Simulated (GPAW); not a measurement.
# Calculated records

Optical response of SiC (Moissanite). Symmetry: P6_3mc, No. 186, hexagonal system. Conventional cell: a = 3.013 Å, b = 3.013 Å, c = 4.945 Å, α = 90.00°, β = 90.00°, γ = 120.00°. Nearest to Si lie 4 C at 1.83 to 1.90 Å. C has 4 Si at 1.83 to 1.90 Å nearest. Farther neighbours are not listed. The calculation used DFT, PBE, plane-wave PAW (GPAW data sets), scalar-relativistic, RPA, optical limit (and 2 further levels or steps) in GPAW 26.7.0, with response mesh 12×12×6, line width 0.15 eV, local field cutoff 50 eV, cutoff 500 eV, RPA kernel in one of its runs. The electronic dielectric constant ε∞, mean over x, y and z (by symmetry where fewer were run) (RPA) is 6.64. The main peak of Im epsilon, first axis is 7.39 eV. It took 3 runs, 51 s in all on 1 thread of Intel Xeon Platinum 8375C at 2.90GHz (Ice Lake), shared host (the runs of this entry). At this level (PBE, RPA) SiC has a mean ε∞ = 6.64 and n = 2.55 at 1550 nm (E ∥ x), and Im ε peaks at 7.4 eV (E ∥ x). On the mesh the gap is 2.20 eV and the least direct gap 4.20 eV, so on this mesh the band edges lie at different points. The atoms keep their fractional positions in the strained cell; they aren't relaxed. Excitons and phonon-assisted transitions are missing; PBE gaps are as a rule too small, which pulls the onset down and ε∞ up. Distinct maxima of Im ε, read by a parabola through the highest points, lie at 6.55 eV (14), 7.39 eV (15) and 8.51 eV (11) for E ∥ x.

```xyz
4
Lattice="3.0132 0.0000 0.0000 -1.5066 2.6095 0.0000 0.0000 0.0000 4.9450" Properties=species:S:1:pos:R:3 pbc="T T T"
Si    1.5066    0.8698    2.4725
Si    0.0000    1.7397    0.0000
C     1.5066    0.8698    4.3763
C     0.0000    1.7397    1.9038
```

[Machine, clock and banner lines and Python warnings are left out of the logs.]

[Logs are printed without paths, hosts, clocks, repeated set-up lines and the standing remarks that a program may print on its own settings, such as how far it seeks lower states.]

[Hosts, paths, dates, database ids (printed as entryN), source tags and the programs' standing remarks are cut or masked in the printed files.]
